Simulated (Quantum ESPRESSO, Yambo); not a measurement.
Two runs on SiC (P6_3mc).

```xyz
8
Lattice="3.0757 0.0000 0.0000 -1.5378 2.6636 0.0000 0.0000 0.0000 10.0706" Properties=species:S:1:pos:R:3 pbc="T T T"
Si    1.5378    0.8879    9.4447
Si    0.0000    1.7758    4.4094
Si    0.0000    0.0000    6.9275
Si    0.0000    0.0000    1.8922
C     1.5378    0.8879    7.5510
C     0.0000    1.7758    2.5157
C     0.0000    0.0000    5.0400
C     0.0000    0.0000    0.0046
```

The cell and positions are those that the Materials Project relaxed with its own functionals (PBE, PBE+U or r2SCAN), kept fixed.

The first (Yambo, G0W0 on PBE, norm-conserving files, 3×3×2 mesh, 232 bands, screening to 142.9 eV, Godby-Needs plasmon pole) moved the gap on the mesh from 3.01 eV to 3.77 eV.

**Question.** What gap does the second give (Yambo, one-shot COHSEX on PBE, norm-conserving files, 3×3×2 mesh, 232 bands, screening to 142.9 eV, static)?

4.70 eV, that is +0.93 eV from the first. The static limit lacks the factor Z and usually overshoots.

In the one-shot COHSEX run levels were corrected at 2 k points alone, so a gap called «on the mesh» is the least over those, and an edge elsewhere would be missed.

A denser mesh or path gives a starting gap of 2.23 eV: the GW mesh misses a band edge, so its gaps are not the fundamental one.

Wall times in the study that this comes from, which may hold more runs than are used here (PBE, SiC, 8 atoms, cutoff 74 Ry), all on 4 MPI ranks of Arm Neoverse N1, shared host:

| program | run | k-mesh | bands | wall time |
| --- | --- | --- | --- | --- |
| Quantum ESPRESSO's pw.x | SCF | 6×6×2 | – | 22 s |
| Quantum ESPRESSO's pw.x | states at fixed density | 3×3×2 | 545 | 3.2 min |

Each time is that of one step. Some steps read the files of earlier runs, which need not all be listed here.

[Paths, hosts, dates, memory and timing lines, banners, echoed tables and standing remarks are left out of the program output.]

[Logs are printed without paths, hosts, clocks, repeated set-up lines and the standing remarks that a program may print on its own settings, such as how far it seeks lower states.]

[Runs of the session that timed out or met a known fault of the program may be left out.]

[Hosts, paths, dates, database ids (printed as entryN), source tags and the programs' standing remarks are cut or masked in the printed files.]

[This study's Quantum ESPRESSO runs used version 7.5.]
